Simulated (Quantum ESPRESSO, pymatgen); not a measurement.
## LaMg: relaxed cells against the measured structure

A determination of LaMg (Journal de Physique (Paris) 46 621 1985; from the Crystallography Open Database) has the symmetry Pm-3m by its coordinates and, in the standard setting, a = 3.9600 Å; the temperature isn't stated. Of 2 other database entries left by a screen for date, conditions and known doubts (one for each paper, copies merged, outliers from papers on other subjects dropped), 2 agree within 0.3 % on the edges; their volumes differ by +0.4 to +0.8 %. The edges are given to two decimals, so volume errors under about 0.4 % aren't resolved. The calculations give a static lattice, without the thermal and zero-point expansion that the measured cell holds, so a cell somewhat smaller than measured can be the better one. The base settings aren't converged: a denser mesh moves the PBEsol volume by -0.3 %. How near does each level of theory come, and at what cost?

Calculated with Quantum ESPRESSO 7.5; plane-wave DFT, scalar-relativistic, without spin-orbit coupling; levels PBEsol, LDA, vdW-DF-cx, rVV10, rev-vdW-DF2 and PBEsol-D3(BJ), program as each step says.

### 1. Set-up

It takes space group Pm-3m (No. 221, cubic). Conventional cell: a = 3.960 Å, b = 3.960 Å, c = 3.960 Å, α = 90.00°, β = 90.00°, γ = 90.00°. Nearest to La lie 8 Mg at 3.43 Å. Mg has 8 La at 3.43 Å nearest. Farther neighbours are not listed.

### 2. PBEsol, the base run (Quantum ESPRESSO, GBRV 1.5 ultrasoft)

The work starts with PBEsol at the base settings of this series. The cutoff is 544 eV.

pw.in reads:

```
&control
  calculation = 'vc-relax'
  pseudo_dir = './'
  outdir = './tmp'
  disk_io = 'none'
  tstress = .true.
  tprnfor = .true.
  forc_conv_thr = 3.89e-04
  etot_conv_thr = 1.0e-4
  nstep = 60
/
&system
  ibrav = 0
  nat = 2
  ntyp = 2
  ecutwfc = 40
  ecutrho = 240
  occupations = 'smearing'
  smearing = 'fd'
  degauss = 0.00367
/
&electrons
  conv_thr = 1.0e-08
  mixing_beta = 0.4
  electron_maxstep = 120
/
&ions
/
&cell
  press_conv_thr = 0.15
/
ATOMIC_SPECIES
  La 138.905 la_pbesol_v1.uspp.F.UPF
  Mg 24.305 mg_pbesol_v1.4.uspp.F.UPF
CELL_PARAMETERS angstrom
  3.96000000 0.00000000 0.00000000
  0.00000000 3.96000000 0.00000000
  0.00000000 0.00000000 3.96000000
ATOMIC_POSITIONS crystal
  La 0.00000000 0.00000000 0.00000000
  Mg 0.50000000 0.50000000 0.50000000
K_POINTS automatic
  8 8 8 0 0 0
```

Command:

```console
OMP_NUM_THREADS=1 mpirun -n 4 pw.x -nk 4 -in pw.in > pw.x.log
```

What it wrote:

```text
Program PWSCF v.7.5 starts

     This program is part of the open-source Quantum ESPRESSO suite
     for quantum simulation of materials; please cite
         "P. Giannozzi et al., J. Phys.:Condens. Matter 21 395502 (2009);
         "P. Giannozzi et al., J. Phys.:Condens. Matter 29 465901 (2017);
         "P. Giannozzi et al., J. Chem. Phys. 152 154105 (2020);
          URL
     in publications or presentations arising from this work. More details at

     Parallel version (MPI & OpenMP), running on       4 processor cores
     Number of MPI processes:                 4
     Threads/MPI process:                     1

     MPI processes distributed on     1 nodes
     444985 MiB available memory on the printing compute node when the environment starts

     Current dimensions of program PWSCF are:
     Max number of different atomic species (ntypx) = 10
     Max number of k-points (npk) =  40000
     Max angular momentum in pseudopotentials (lmaxx) =  4
     Message from routine setup:
     using ibrav=0 with symmetry is DISCOURAGED, use correct ibrav instead

     K-points division:     npool     =       4
     Subspace diagonalization in iterative solution of the eigenvalue problem:
     a serial algorithm will be used

     G-vector sticks info
     --------------------
     sticks:   dense  smooth     PW     G-vecs:    dense   smooth      PW
     Sum        1085     717    221                26193    14243    2517

     Using Slab Decomposition

     bravais-lattice index     =            0
     lattice parameter (alat)  =       7.4833  a.u.
     unit-cell volume          =     419.0657 (a.u.)^3
     number of atoms/cell      =            2
     number of atomic types    =            2
     number of electrons       =        21.00
     number of Kohn-Sham states=           15
     kinetic-energy cutoff     =      40.0000  Ry
     charge density cutoff     =     240.0000  Ry
     scf convergence threshold =      1.0E-08
     mixing beta               =       0.4000
     number of iterations used =            8  plain     mixing
     energy convergence thresh.=      1.0E-04
     force convergence thresh. =      3.9E-04
     press convergence thresh. =      1.5E-01
     Exchange-correlation= SLA  PW   PSX  PSC
                           (   1   4  10   8   0   0   0)
     nstep                     =           60

     celldm(1)=   7.483315  celldm(2)=   0.000000  celldm(3)=   0.000000
     celldm(4)=   0.000000  celldm(5)=   0.000000  celldm(6)=   0.000000

     crystal axes: (cart. coord. in units of alat)
               a(1) = (   1.000000   0.000000   0.000000 )
               a(2) = (   0.000000   1.000000   0.000000 )
               a(3) = (   0.000000   0.000000   1.000000 )

     reciprocal axes: (cart. coord. in units 2 pi/alat)
               b(1) = (  1.000000  0.000000  0.000000 )
               b(2) = (  0.000000  1.000000  0.000000 )
               b(3) = (  0.000000  0.000000  1.000000 )

     PseudoPot. # 1 for La read from file:
     ./la_pbesol_v1.uspp.F.UPF
     Pseudo is Ultrasoft + core correction, Zval = 11.0
     Generated by new atomic code, or converted to UPF format
     Using radial grid of  995 points,  8 beta functions with:
                l(1) =   0
                l(2) =   0
                l(3) =   1
                l(4) =   1
                l(5) =   2
                l(6) =   2
                l(7) =   3
                l(8) =   3
     Q(r) pseudized with  8 coefficients,  rinner =    1.700   1.700   1.700
                                                       1.700   1.700   1.700
                                                       1.700

     PseudoPot. # 2 for Mg read from file:
     ./mg_pbesol_v1.4.uspp.F.UPF
     Pseudo is Ultrasoft, Zval = 10.0
     Generated by new atomic code, or converted to UPF format
     Using radial grid of  821 points,  7 beta functions with:
                l(1) =   0
                l(2) =   0
[...]
Q(r) pseudized with  8 coefficients,  rinner =    1.200   1.200   1.200
                                                       1.200   1.200

     atomic species   valence    mass     pseudopotential
     La               11.00   138.90500     La( 1.00)
     Mg               10.00    24.30500     Mg( 1.00)

     48 Sym. Ops., with inversion, found

   Cartesian axes

     site n.     atom                  positions (alat units)
         1        La     tau(   1) = (   0.0000000   0.0000000   0.0000000  )
         2        Mg     tau(   2) = (   0.5000000   0.5000000   0.5000000  )

     number of k points=    35  Fermi-Dirac smearing, width (Ry)=  0.0037
     [... k-point list left out ...]

     Dense  grid:    26193 G-vectors     FFT dimensions: (  40,  40,  40)

     Smooth grid:    14243 G-vectors     FFT dimensions: (  32,  32,  32)

     Estimated max dynamical RAM per process >      91.73 MB

     Estimated total dynamical RAM >     347.72 MB

     Check: negative core charge=   -0.000001

     Initial potential from superposition of free atoms

     starting charge      20.6704, renormalised to      21.0000

     negative rho (up, down):  7.653E-02 0.000E+00
     Starting wfcs are   25 randomized atomic wfcs

     total cpu time spent up to now is        1.1 secs

[...]
a(3) = (   0.000000   0.000000   0.988024 )

     reciprocal axes: (cart. coord. in units 2 pi/alat)
               b(1) = (  1.012121  0.000000  0.000000 )
               b(2) = (  0.000000  1.012121  0.000000 )
               b(3) = (  0.000000  0.000000  1.012121 )

     PseudoPot. # 1 for La read from file:
     ./la_pbesol_v1.uspp.F.UPF
     Pseudo is Ultrasoft + core correction, Zval = 11.0
     Generated by new atomic code, or converted to UPF format
     Using radial grid of  995 points,  8 beta functions with:
[...]
Q(r) pseudized with  8 coefficients,  rinner =    1.700   1.700   1.700
                                                       1.700   1.700   1.700
                                                       1.700

     PseudoPot. # 2 for Mg read from file:
     ./mg_pbesol_v1.4.uspp.F.UPF
     Pseudo is Ultrasoft, Zval = 10.0
     Generated by new atomic code, or converted to UPF format
     Using radial grid of  821 points,  7 beta functions with:
[...]
l(3) =   0
                l(4) =   1
                l(5) =   1
                l(6) =   2
                l(7) =   2
     Q(r) pseudized with  8 coefficients,  rinner =    1.200   1.200   1.200
                                                       1.200   1.200

     atomic species   valence    mass     pseudopotential
     La               11.00   138.90500     La( 1.00)
     Mg               10.00    24.30500     Mg( 1.00)

     48 Sym. Ops., with inversion, found

   Cartesian axes

     site n.     atom                  positions (alat units)
         1        La     tau(   1) = (   0.0000000   0.0000000   0.0000000  )
         2        Mg     tau(   2) = (   0.4940122   0.4940122   0.4940122  )

     number of k points=    35  Fermi-Dirac smearing, width (Ry)=  0.0037
     [... k-point list left out ...]

     Dense  grid:    25413 G-vectors     FFT dimensions: (  40,  40,  40)

     Smooth grid:    13805 G-vectors     FFT dimensions: (  30,  30,  30)

     Estimated max dynamical RAM per process >      89.85 MB

     Estimated total dynamical RAM >     340.79 MB

     Check: negative core charge=   -0.000001

     Initial potential from superposition of free atoms

     starting charge      20.6704, renormalised to      21.0000

[...]
Starting wfcs are   25 randomized atomic wfcs

[...]
per-process dynamical memory:    62.4 Mb

     Self-consistent Calculation

[...]
c_bands:  1 eigenvalues not converged
     c_bands:  3 eigenvalues not converged
     c_bands:  2 eigenvalues not converged
     c_bands:  4 eigenvalues not converged
     c_bands:  3 eigenvalues not converged
     c_bands:  3 eigenvalues not converged
     c_bands:  2 eigenvalues not converged
[...]
c_bands:  2 eigenvalues not converged
[...]
total energy              =    -227.32015293 Ry
[...]
iteration #  6     ecut=    40.00 Ry     beta= 0.40
     Davidson diagonalization with overlap
     ethr =  1.26E-08,  avg # of iterations =  3.9

[...]
total cpu time spent up to now is       24.3 secs

     total energy              =    -227.32015299 Ry
     estimated scf accuracy    <       0.00000072 Ry

     iteration #  7     ecut=    40.00 Ry     beta= 0.40
     Davidson diagonalization with overlap
     ethr =  3.43E-09,  avg # of iterations =  3.9

[...]
total cpu time spent up to now is       24.8 secs

     total energy              =    -227.32015323 Ry
     estimated scf accuracy    <       0.00000005 Ry

     iteration #  8     ecut=    40.00 Ry     beta= 0.40
     Davidson diagonalization with overlap
     ethr =  2.23E-10,  avg # of iterations =  4.5

     negative rho (up, down):  5.880E-02 0.000E+00

     total cpu time spent up to now is       25.3 secs

     total energy              =    -227.32015325 Ry
     estimated scf accuracy    <       0.00000002 Ry

     iteration #  9     ecut=    40.00 Ry     beta= 0.40
     Davidson diagonalization with overlap
     ethr =  1.17E-10,  avg # of iterations =  2.0

     negative rho (up, down):  5.880E-02 0.000E+00

     total cpu time spent up to now is       25.7 secs

     total energy              =    -227.32015325 Ry
     estimated scf accuracy    <          4.0E-10 Ry

     iteration # 10     ecut=    40.00 Ry     beta= 0.40
     Davidson diagonalization with overlap
     ethr =  1.91E-12,  avg # of iterations =  6.1

     negative rho (up, down):  5.881E-02 0.000E+00

     total cpu time spent up to now is       26.3 secs

     End of self-consistent calculation
     [... eigenvalues left out ...]
     the Fermi energy is     8.8400 ev

!    total energy              =    -227.32015325 Ry
     estimated scf accuracy    <          1.2E-11 Ry
     smearing contrib. (-TS)   =      -0.00165400 Ry
     internal energy E=F+TS    =    -227.31849925 Ry

     The total energy is F=E-TS. E is the sum of the following terms:
     one-electron contribution =    -112.04243190 Ry
     hartree contribution      =      58.81025729 Ry
     xc contribution           =     -65.41693045 Ry
     ewald contribution        =    -108.66939418 Ry

     convergence has been achieved in  10 iterations

     negative rho (up, down):  5.881E-02 0.000E+00

     Forces acting on atoms (cartesian axes, Ry/au):

     atom    1 type  1   force =     0.00000000    0.00000000    0.00000000
     atom    2 type  2   force =     0.00000000    0.00000000    0.00000000

     Total force =     0.000000     Total SCF correction =     0.000000

     Computing stress (Cartesian axis) and pressure

     negative rho (up, down):  5.881E-02 0.000E+00
          total   stress  (Ry/bohr**3)                   (kbar)     P=        0.08
   0.00000055   0.00000000   0.00000000            0.08        0.00        0.00
   0.00000000   0.00000055   0.00000000            0.00        0.08        0.00
   0.00000000   0.00000000   0.00000055            0.00        0.00        0.08

     Message from routine punch:
     Nothing written, as per user request (disk_io='none')

     [... timings left out ...]
=------------------------------------------------------------------------------=
   JOB DONE.
=------------------------------------------------------------------------------=
```

The job ended after 28 s (4 MPI ranks of Arm Neoverse V2, shared host; peak memory 0.58 GiB).

Step by step:

```
step  energy less that of the first step (eV)  largest force (eV/Å)  volume (Å³)
   1                                   0.0000                0.0000        62.10
   2                                  -0.0027                0.0000        61.71
   3                                  -0.0058                0.0000        61.14
   4                                  -0.0083                0.0000        60.28
   5                                  -0.0086                0.0000        59.89
   6                                  -0.0085                0.0000        59.89
```

```csv
"conventional cell, symmetrised",before,after,change
a (Å),3.960,3.913,-1.2 %
b (Å),3.960,3.913,-1.2 %
c (Å),3.960,3.913,-1.2 %
volume (Å³/atom),31.05,29.95,-3.5 %
```

Final coordinates:

```
CELL_PARAMETERS angstrom
3.91258 0.00000 0.00000
0.00000 3.91258 0.00000
0.00000 0.00000 3.91258
ATOMIC_POSITIONS crystal
La 0.00000 0.00000 0.00000
Mg 0.50000 0.50000 0.50000
```

Quantum ESPRESSO ends a cell relaxation with one calculation on a basis chosen anew, whose energy isn't comparable with those of the walk. The program keeps the symmetry of the start, so no distortion to lower symmetry was tested.

Conventional cell: a = 3.9126 Å (-1.20 %); volume 29.947 Å³ an atom.

PBEsol: volume error -3.5 %.

### 3. LDA

LDA binds too strongly as a rule, so it should give a small cell.

pw.in, as its differences from that of step 2:

```diff
@@ -32,4 +32,4 @@
 ATOMIC_SPECIES
-  La 138.905 la_pbesol_v1.uspp.F.UPF
-  Mg 24.305 mg_pbesol_v1.4.uspp.F.UPF
+  La 138.905 la_lda_v1.uspp.F.UPF
+  Mg 24.305 mg_lda_v1.4.uspp.F.UPF
 CELL_PARAMETERS angstrom
```

What it wrote:

```text
[banner, memory and clock lines left out]
Program PWSCF v.7.5 starts

          URL

     Message from routine setup:
     using ibrav=0 with symmetry is DISCOURAGED, use correct ibrav instead

     G-vector sticks info

     bravais-lattice index     =            0
     lattice parameter (alat)  =       7.4833  a.u.
     unit-cell volume          =     419.0657 (a.u.)^3
     number of atoms/cell      =            2
[...]
Computing stress (Cartesian axis) and pressure

     negative rho (up, down):  6.554E-02 0.000E+00
          total   stress  (Ry/bohr**3)                   (kbar)     P=        0.09
[...]
0.00000000   0.00000061   0.00000000            0.00        0.09        0.00
   0.00000000   0.00000000   0.00000061            0.00        0.00        0.09

     Message from routine punch:
     Nothing written, as per user request (disk_io='none')

     [... timings left out ...]
[key lines of the parts left out:]
!    total energy              =    -227.28731397 Ry
the Fermi energy is     9.1420 ev
convergence has been achieved in  10 iterations
```

Elapsed: 29 s, on 4 MPI ranks; peak memory 0.58 GiB.

Conventional cell: a = 3.8623 Å (-2.47 %); volume 28.807 Å³ an atom.

LDA: volume error -7.2 %, against -3.5 % for PBEsol; the edges move by 1.29 % at most.

### 4. vdW-DF-cx

vdW-DF-cx is a nonlocal functional that holds dispersion in the density itself; it runs on the PBE potentials.

pw.in, as its differences from that of step 3:

```diff
@@ -20,2 +20,3 @@
   degauss = 0.00367
+  input_dft = 'vdw-df-cx'
 /
@@ -32,4 +33,4 @@
 ATOMIC_SPECIES
-  La 138.905 la_lda_v1.uspp.F.UPF
-  Mg 24.305 mg_lda_v1.4.uspp.F.UPF
+  La 138.905 la_pbe_v1.uspp.F.UPF
+  Mg 24.305 mg_pbe_v1.4.uspp.F.UPF
 CELL_PARAMETERS angstrom
```

What it wrote:

```text
[banner, memory and clock lines left out]
Program PWSCF v.7.5 starts

          URL

     IMPORTANT: XC functional enforced from input :
     Exchange-correlation= VDW-DF-CX
                           (   1   4  27   0   1   0   0)
     Any further DFT definition will be discarded
     Please, verify this is what you really want

     Message from routine setup:
     using ibrav=0 with symmetry is DISCOURAGED, use correct ibrav instead

[...]
0.00000000   0.00000000   0.00000043            0.00        0.00        0.06

     Message from routine punch:
     Nothing written, as per user request (disk_io='none')

     [... timings left out ...]
Note: The following floating-point exceptions are signalling: IEEE_UNDERFLOW_FLAG
Note: The following floating-point exceptions are signalling: IEEE_UNDERFLOW_FLAG
Note: The following floating-point exceptions are signalling: IEEE_UNDERFLOW_FLAG
Note: The following floating-point exceptions are signalling: IEEE_UNDERFLOW_FLAG
[key lines of the parts left out:]
!    total energy              =    -227.43022959 Ry
the Fermi energy is     8.7695 ev
convergence has been achieved in  11 iterations
```

It took 49 s on 4 MPI ranks; peak memory 0.6 GiB; 3.2 min of CPU time.

Conventional cell: a = 3.9267 Å (-0.84 %); volume 30.274 Å³ an atom.

vdW-DF-cx: volume error -2.5 %, against -3.5 % for PBEsol; the edges move by 0.36 % at most.

### 5. rVV10

rVV10 joins a stiff exchange to a nonlocal correlation term; it runs on the PBE potentials.

pw.in, as its differences from that of step 4:

```diff
@@ -20,3 +20,3 @@
   degauss = 0.00367
-  input_dft = 'vdw-df-cx'
+  input_dft = 'rvv10'
 /
```

What it wrote:

```text
[banner, memory and clock lines left out]
Program PWSCF v.7.5 starts

          URL

     IMPORTANT: XC functional enforced from input :
     Exchange-correlation= RVV10
                           (   1   4  13   4  26   0   0)
     Any further DFT definition will be discarded
     Please, verify this is what you really want

     Message from routine setup:
     using ibrav=0 with symmetry is DISCOURAGED, use correct ibrav instead

     G-vector sticks info
[...]
Computing stress (Cartesian axis) and pressure

     negative rho (up, down):  5.247E-02 0.000E+00
          total   stress  (Ry/bohr**3)                   (kbar)     P=        0.11
[...]
0.00000000   0.00000076   0.00000000            0.00        0.11        0.00
   0.00000000   0.00000000   0.00000076            0.00        0.00        0.11

     Message from routine punch:
     Nothing written, as per user request (disk_io='none')

     [... timings left out ...]
[key lines of the parts left out:]
!    total energy              =    -228.24275010 Ry
the Fermi energy is     8.5651 ev
convergence has been achieved in  10 iterations
```

Elapsed: 30 s, on 4 MPI ranks; peak memory 0.48 GiB; 2 min of CPU time.

Conventional cell: a = 3.9608 Å (+0.02 %); volume 31.067 Å³ an atom.

rVV10: volume error +0.1 %, against -3.5 % for PBEsol; the edges move by 1.23 % at most.

(Part 1 of 2 ends here.)

[Logs are printed without paths, hosts, clocks, repeated set-up lines and the standing remarks that a program may print on its own settings, such as how far it seeks lower states.]

[Hosts, paths, dates, database ids (printed as entryN), source tags and the programs' standing remarks are cut or masked in the printed files.]

[Quantum ESPRESSO's closing line is left out.]
